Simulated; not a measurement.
## GaSe (GaSe-type monolayer): spin-orbit coupling beyond the local functionals

Wanted: gaps of GaSe (GaSe-type monolayer) with and without spin-orbit coupling, with cost.

Main program and level: unnamed code; density functionals with and without spin-orbit coupling, plane waves, PAW.

**What was measured.**

- Gap 3.5 ± 0.05 eV: quasiparticle gap, 1 tetralayer; STS; 77 K; monolayer (MBE grown on bilayer graphene, Se cap removed) on bilayer graphene/SiC(0001) (“Tunable Quasiparticle Band Gap in Few Layer GaSe/graphene Van der Waals Heterostructures”, 2017, arxiv:1707.01288).

- Gap 3.3 eV: optical gap from cathodoluminescence, 1 tetralayer; cathodoluminescence; monolayer (single tetralayer, quoted from earlier work) (quoted in “Tunable Quasiparticle Band Gap in Few Layer GaSe/graphene Van der Waals Heterostructures”, 2017, arxiv:1707.01288).

**1. Starting point**

The cell holds 4 atoms: 2 Ga and 2 Se. Cell: a = 3.817 Å, b = 3.817 Å, c = 32.634 Å, α = 90.0°, β = 90.0°, γ = 120.0°. Vacuum lies along c.

The structure was relaxed with PBE. The runs that relaxed it are not among those shown. The default PAW set here is soft_2. Its files were made with PBE. The Coulomb interaction is cut off across the vacuum.

**2. HSE06, 6×6×1 mesh**

This step: DFT, HSE06, plane waves, PAW.

input.yaml reads:

```yaml
crystal:
  lattice:
    - [3.8168664122, 0.0, 0.0]
    - [-1.9084332061, 3.3055032758, 0.0]
    - [0.0, 0.0, 32.6337119992]
  atoms:
    - { symbol: Ga, position: [0.3333333333, 0.6666666667, 0.3748946219] }
    - { symbol: Ga, position: [0.3333333333, 0.6666666667, 0.2992548589] }
    - { symbol: Se, position: [0.6666666667, 0.3333333333, 0.4107674101] }
    - { symbol: Se, position: [0.6666666667, 0.3333333333, 0.2633820707] }
  periodic: [true, true, false]
kpoints:
  mp_grid: { grid: [6, 6, 1] }
  band_path:
    path:
      - [0.0, 0.0, 0.0]
      - [0.5, 0.0, 0.0]
      - [0.3333333333, 0.3333333333, 0.0]
      - [0.0833333333, 0.0833333333, 0.0]
    npoints: 1
hamiltonian:
  xc: hse06
scf:
  occupations: { method: fixed }
  n_extra_bands: 5
output:
  eigenvalues: true
```

Started as:

```sh
dft run input.yaml --threads 2 --pin off --max-ram 92160MiB --backend cuda --events-out ev --progress --plain --runs-dir out --devices 1 --max-vram 13GiB  # rebuilt from the run's record
```

Numbers of over 12 decimals in the logs are rounded to 6 here.

The log of the run:

```text
scf.n_extra_bands = 5 over 29 filled bands (N_el = 58.0): the run solves 34 bands
GPUs: using 1 of 1 available (devices: 1).
Engine: dft, x86_64-unknown-linux-gnu
Pseudopotentials: kind: paw
Pseudopotential: Ga, paw, valence charge 13, recommended cutoff 420 eV (normal), Ga.paw
Pseudopotential: Se, paw, valence charge 16, recommended cutoff 420 eV (normal), Se.paw
Functional definition: HSE06
  parameter a = 0.25
  parameter omega = 0.11/bohr
  exchange = pbe_x - a*pbe_x_sr(omega) + a*exact_x_sr(omega)
  correlation = pbe_c
davidson cushion auto → on  (no smearing: the cushion is to keep the highest requested band from converging to the state above it; pin scf.eigensolver.cushion to override)
device memory: the entry about to start is reckoned to put 2.7 GiB on a device that reports 72.1 GiB free (of which the cap on the GPU budget leaves the run 13.0 GiB)
GPU FFT provider: cuFFT
GPU libraries: cuBLAS 13.8.2, cuFFT 12.4.0, cuSOLVER 12.3.4
Crystal: 4 atoms, lattice volume = 411.729 Å³
Basis set: ecut = 420 eV, 8029 PW (Γ)
Bands: 34, of which v1, the nominal top of the filled ones, is band 29 counted from 1 (28 counted from 0)
Symmetry: 12 space group operations
Space group: P-6m2 (ITA 187), of the structure as read, at distance tolerance 7.4e-5 Å
k-points: 7 of 36 (time reversal used)
Non-local potential: Ga, projectors of the file, l = 0: 2, l = 1: 2, l = 2: 3, l = 3: 1
Non-local potential: Se, projectors of the file, l = 0: 2, l = 1: 2, l = 2: 3, l = 3: 1
PAW form: soft (Blöchl's): semilocal exchange-correlation on the pseudo side does not see the compensation charge
PAW frozen core: Ga, regenerated for the run's functional, and the local potential with it (the file was generated under x = pbe(κ = 0.804, μ = 0.219515), c = pbe(β = 0.066725))
PAW frozen core: Se, regenerated for the run's functional, and the local potential with it (the file was generated under x = pbe(κ = 0.804, μ = 0.219515), c = pbe(β = 0.066725))
PAW one-centre angular grid: Ga, 590 points (default); XC on 64 Gauss nodes
PAW one-centre angular grid: Se, 590 points (default); XC on 64 Gauss nodes
Initial density: superposition of atomic densities (neutral atoms: chi_scale 0, normalization atom), corrected by the library's trained network
Initial wavefunctions: pseudopotential atomic-orbital guess
GPU buffer pool allocated for 164025 grid points (all kernels)
GPU transforms: local potential and band sums: pruned to the plane-wave sphere, on 25×25×225
Functional: x = pbe(κ = 0.804, μ = 0.219515), c = pbe(β = 0.066725), warm-up for x = pbe(κ = 0.804, μ = 0.219515) + 0.25 (exact − pbe) at short range (hse, ω = 0.207870 Å⁻¹), c = pbe(β = 0.066725); HSE06 as pw.x's `hse` composes it (authors' and Libxc's form: `xc: wpbeh`)
[...]
Frozen-core exchange: fock
SCF iter   1: F=—  HF=-18510.633754 eV  |F-HF|=—  |Δ(HF+E_count)|=         —  Δρ=3.69e-5  dr2=1.63e-5  ethr=1.41e-6  ⟨swp⟩=2.9  Hψ=542  notcnv=0
preconditioner: auto → none  [insulator: Δε(μ)=2.701 eV  Ē_g=16.458 eV  n_scr=50 (ndim 8)  ℏωp=11.3 eV  f_vac=0.743]
iter 2 solved again at ethr=1.19e-9 eV; its pass at ethr=2.15e-8 eV (dr2=6.91e-7 eV) is discarded
SCF iter   2: F=—  HF=-18510.633754 eV  |F-HF|=—  |Δ(HF+E_count)|=   5.37e-7  Δρ=1.62e-5  dr2=1.11e-6  ethr=1.19e-9  ⟨swp⟩=2.0  Hψ=1378  notcnv=0
SCF iter   3: F=—  HF=-18510.633756 eV  |F-HF|=—  |Δ(HF+E_count)|=   1.87e-6  Δρ=6.13e-6  dr2=2.11e-7  ethr=1.19e-9  ⟨swp⟩=4.9  Hψ=872  notcnv=0  defer=2
SCF iter   4: F=-18510.633756 eV  HF=-18510.633756 eV  |F-HF|=1.63e-8  |Δ(HF+E_count)|=   5.85e-8  Δρ=1.08e-6  dr2=2.35e-8  ethr=2.34e-10  ⟨swp⟩=3.0  Hψ=599  notcnv=0
SCF 3 converged in 4 iterations: F = -18510.633756 eV  dr2 = 2.35e-8
hybrid outer 2: dexx = +2.291e-6 eV, tail = 1.66e-7 eV, Δε = 4.85e-3 eV (about 2.57e-4 eV left of the loop's levels)
device memory: the entry about to start is reckoned to put 1.5 GiB on a device that reports 67.6 GiB free (of which the cap on the GPU budget leaves the run 13.0 GiB)
NSCF: frozen V_eff on 4 k-points
hybrid SCF converged: 2 outer / 12 inner (+4 warm-up), last move |dexx| = 2.29e-6 eV, tail = 1.66e-7 eV
Stability not checked: this state was not tested for a lower state beside it, because the functional holds exact exchange (a hybrid, or Hartree-Fock), whose exchange loop this test does not read (fock_operator; see scf.lower_state_search)
Free energy (F): -18510.633756 eV
Frozen-core exchange: fock
Harris-Foulkes:  -18510.633756 eV  (|F-HF|=1.63e-8)
Internal energy: -18510.633756 eV  (E = F + TS)
E sigma→0 (E₀):  -18510.633756 eV
Fermi energy:    -6.373273 eV
--- Per-component energies (eV) ---
  E_band       = -1814.711905
  E_kinetic    = 462.677948
  E_local      = -150066.967641  (includes V_loc(G=0)·N_el)
  E_nonlocal   = -340.197229
  E_hartree    = 74499.567992
  E_xc         = -277.004589
  E_vxc        = -248.283711  (∫ρ·V_xc dr)
  E_exx        = -232.474110  (= α·E_x^exact, valence–valence)
  E_paw        = -7639.830753  (= ΣΔE_a)
  E_vpaw       = -156.128782  (= ΣTr[D̂ρ^β])
  E_aug_tail   = -0.001389  (compensation charges beyond the density's cutoff)
  E_ewald      = 65085.513482
  E_core_change = -1.917467  (= ΣΔE_core)
  E_smearing   = -0.000000  (= −TS)
  E_closure    = -0.000000  (closes the sum)
  Σ components = -18510.633756   (vs F -18510.633756, Δ=0.00e0)
--- Band table (eV; the first three rows and the last of 7) ---
  k-point 0: bands = [... 25 lower, -7.0757, -6.9419, -6.9419, -6.4346, -3.6721, -2.6707, -0.7715, -0.7715, ... 1 higher]
  k-point 1: bands = [... 25 lower, -8.3177, -7.4966, -7.3182, -6.3733, -2.5604, -2.2585, -0.8618, -0.3437, ... 1 higher]
  k-point 2: bands = [... 25 lower, -8.5125, -8.1677, -7.9331, -6.9513, -3.1911, -2.8794, -0.6971, -0.5864, ... 1 higher]
  k-point 6: bands = [... 25 lower, -10.0454, -8.6640, -7.9863, -7.9235, -3.0718, -2.1630, -0.8639, 0.0852, ... 1 higher]
  the weakly bound empty levels are not read free of the cell's end (exact_exchange)
```

It took 29 s on 1 × NVIDIA H100 80GB HBM3 (shared by 6 runs) with 2 threads of AMD EPYC 7R13 (Zen 3), shared host; peak memory 1.9 GiB; 29 s of CPU time.

This step gave:

| Quantity | Value |
| --- | --- |
| gap | 2.679 eV |
| valence top at | k = (0.083, 0.083, 0.000) |
| conduction bottom at | Γ |
| least direct gap | 2.763 eV |
| exact-exchange fraction | 0.25 |

The gap is indirect, with the least direct gap 0.08 eV higher.

**3. HSE06+SOC, 6×6×1 mesh**

Spin-orbit coupling can split or shift the edges; a non-collinear run measures by how much.

This step: DFT, HSE06 with spin-orbit coupling, plane waves, PAW.

Edit input.yaml of step 2 so:

```diff
@@ -24,3 +24,6 @@
   occupations: { method: fixed }
-  n_extra_bands: 5
+  n_extra_bands: 10
+magnetization:
+  noncollinear: true
+  spin_orbit: true
 output:
```

The log of the run:

```text
[...]
GPUs: using 1 of 1 available (devices: 1).
[...]
non-collinear run that drives no moment, with spin-orbit: no starting moment large enough to seed its density (crystal.atoms[].spin), no starting occupations that ask for one, no magnetisation constraint and no magnetic field, so the semilocal B_xc is pinned to zero
[...]
GPU FFT provider: cuFFT
GPU libraries: cuBLAS 13.8.2, cuFFT 12.4.0, cuSOLVER 12.3.4
Crystal: 4 atoms, lattice volume = 411.729 Å³
Basis set: ecut = 420 eV, 8029 PW (Γ)
Bands: 68, of which v1, the nominal top of the filled ones, is band 58 counted from 1 (57 counted from 0)
Symmetry: 12 space group operations + 12 with time reversal
[...]
k-points: 7 of 36 (time reversal used)
Projection manifold: j_resolved (fully-relativistic pseudo-atomic orbitals)
[...]
GPU buffer pool allocated for 164025 grid points (all kernels)
[...]
SCF iter   6: F=-18507.050463 eV  HF=-18507.050501 eV  |F-HF|=3.80e-5  |Δ(HF+E_count)|=   1.53e-4  Δρ=2.16e-4  dr2=8.61e-5  dr2_m=0.00e0 (ungated)  ethr=8.76e-7  |M|=0.00e0 ∫|m|=0.00e0 μB  |m|>n=0.0e0 m-floor=0.0e0 τ_xc=0.0e0  ⟨swp⟩=4.4  Hψ=1577  notcnv=0  defer=2
SCF 1 stopped early in 6 iterations: F = -18507.050463 eV  dr2 = 8.61e-5
[...]
GPU FFT provider: cuFFT
GPU libraries: cuBLAS 13.8.2, cuFFT 12.4.0, cuSOLVER 12.3.4
Projection manifold: j_resolved (fully-relativistic pseudo-atomic orbitals)
[...]
GPU buffer pool allocated for 164025 grid points (all kernels)
[...]
Frozen-core exchange: fock
SCF iter   1: F=—  HF=-18507.827490 eV  |F-HF|=—  |Δ(HF+E_count)|=         —  Δρ=6.07e-3  dr2=7.34e-2  dr2_m=0.00e0 (ungated)  ethr=1.48e-6  |M|=0.00e0 ∫|m|=0.00e0 μB  |m|>n=0.0e0 m-floor=0.0e0 τ_xc=0.0e0  β_m=0.30  ⟨swp⟩=10.7  Hψ=2695  notcnv=0
[...]
SCF iter   6: F=-18507.807344 eV  HF=-18507.807353 eV  |F-HF|=8.78e-6  |Δ(HF+E_count)|=   2.55e-4  Δρ=6.84e-5  dr2=1.65e-5  dr2_m=0.00e0 (ungated)  ethr=4.83e-8  |M|=0.00e0 ∫|m|=0.00e0 μB  |m|>n=0.0e0 m-floor=0.0e0 τ_xc=0.0e0  ⟨swp⟩=5.1  Hψ=1720  notcnv=0
SCF 2 stopped early in 6 iterations: F = -18507.807344 eV  dr2 = 1.65e-5
[...]
hybrid outer 1: dexx = +2.186e-2 eV, tail = 1.95e-4 eV
GPU FFT provider: cuFFT
GPU libraries: cuBLAS 13.8.2, cuFFT 12.4.0, cuSOLVER 12.3.4
Projection manifold: j_resolved (fully-relativistic pseudo-atomic orbitals)
GPU buffer pool allocated for 164025 grid points (all kernels)
[...]
Frozen-core exchange: fock
SCF iter   1: F=—  HF=-18507.807436 eV  |F-HF|=—  |Δ(HF+E_count)|=         —  Δρ=3.21e-5  dr2=7.09e-6  dr2_m=0.00e0 (ungated)  ethr=1.68e-6  |M|=0.00e0 ∫|m|=0.00e0 μB  |m|>n=0.0e0 m-floor=0.0e0 τ_xc=0.0e0  β_m=0.30  ⟨swp⟩=3.1  Hψ=1078  notcnv=0
[...]
SCF iter   5: F=-18507.807440 eV  HF=-18507.807440 eV  |F-HF|=4.49e-9  |Δ(HF+E_count)|=   6.63e-9  Δρ=1.45e-6  dr2=4.34e-8  dr2_m=0.00e0 (ungated)  ethr=9.45e-12  |M|=0.00e0 ∫|m|=0.00e0 μB  |m|>n=0.0e0 m-floor=0.0e0 τ_xc=0.0e0  ⟨swp⟩=3.9  Hψ=2565  notcnv=0
SCF 3 converged in 5 iterations: F = -18507.807440 eV  dr2 = 4.34e-8
[...]
NSCF: frozen V_eff on 4 k-points
[...]
Magnetization: |M| = 0.0000 μB,  M = (+0.0000, +0.0000, +0.0000) μB
Absolute magnetization: 0.0000 μB (∫|m|)
  site 0: m = (+0.0000, +0.0000, +0.0000) μB, |m| = 0.0000 μB  (R = 1.02 Å)
  site 1: m = (+0.0000, +0.0000, +0.0000) μB, |m| = 0.0000 μB  (R = 1.02 Å)
  site 2: m = (+0.0000, +0.0000, +0.0000) μB, |m| = 0.0000 μB  (R = 1.03 Å)
  site 3: m = (+0.0000, +0.0000, +0.0000) μB, |m| = 0.0000 μB  (R = 1.03 Å)
Free energy (F): -18507.807440 eV
Frozen-core exchange: fock
[...]
Internal energy: -18507.807440 eV  (E = F + TS)
E sigma→0 (E₀):  -18507.807440 eV
Fermi energy:    -6.354824 eV
[...]
--- Band table (eV; the first three rows and the last of 7) ---
  k-point 0: bands = [... 54 lower, -6.7857, -6.7857, -6.3831, -6.3831, -3.6692, -3.6692, -2.6703, -2.6703, ... 6 higher]
  k-point 1: bands = [... 54 lower, -7.3205, -7.3205, -6.3548, -6.3548, -2.5591, -2.5591, -2.2582, -2.2582, ... 6 higher]
  k-point 2: bands = [... 54 lower, -7.9408, -7.9408, -6.9381, -6.9381, -3.1907, -3.1907, -2.8768, -2.8768, ... 6 higher]
  k-point 6: bands = [... 54 lower, -8.0885, -7.9333, -7.9107, -7.8836, -3.0889, -3.0499, -2.2311, -2.0980, ... 6 higher]
  the weakly bound empty levels are not read free of the cell's end (exact_exchange)
```

Elapsed: 1.8 min, on 1 × NVIDIA H100 80GB HBM3 (shared by 6 runs) with 2 threads; peak memory 2.8 GiB.

Numbers from this step:

```yaml
gap: 2.655 eV
valence_top_at: k = (0.083, 0.083, 0.000)
conduction_bottom_at: Γ
least_direct_gap: 2.714 eV
exact_exchange_fraction: 0.25
```

The gap stands −0.02 eV against HSE06.

**4. Together**

Times are wall times on 1 × NVIDIA H100 80GB HBM3 (shared by 6 runs) with 2 threads of AMD EPYC 7R13 (Zen 3), shared host, good to a factor of about two.

| level | gap (eV) | with coupling (eV) | change (eV) | time | with coupling |
| --- | --- | --- | --- | --- | --- |
| HSE06 | 2.68 | 2.66 | −0.02 | 29 s | 1.8 min |

**5. Results**

```
HSE06     : 2.68 eV
HSE06+SOC : 2.66 eV
```

**Reading.** Spin-orbit coupling changes the gap by −0.02 eV and the least direct gap by −0.05 eV. Against experiment, by HSE06+SOC: the gap of 2.66 eV lies −0.84 eV from the measured 3.5 ± 0.05 eV (electronic, 77 K, on bilayer graphene/SiC(0001), 2017); the direct gap of 2.71 eV lies −0.59 eV from the measured 3.3 eV (exciton, quoted 2017). An exciton line or allowed optical edge lies below the quasiparticle gap by the binding energy; a forbidden edge can push the onset above it. The computed sheet is free-standing; a substrate or cover screens it further and lowers both gap and binding, while the exciton line moves little. The lattice is static and excitons are left out.

[Paths, hosts, dates, memory and timing lines, banners, echoed tables and standing remarks are left out of the program output.]

[Logs are printed without paths, hosts, clocks, repeated set-up lines and the standing remarks that a program may print on its own settings, such as how far it seeks lower states.]

[Runs of the session that timed out or met a known fault of the program may be left out.]

[Cells called generated may have been cut or substituted from an entry of the Crystallography Open Database or the Materials Project.]

[Hosts, paths, dates, database ids (printed as entryN), source tags and the programs' standing remarks are cut or masked in the printed files.]
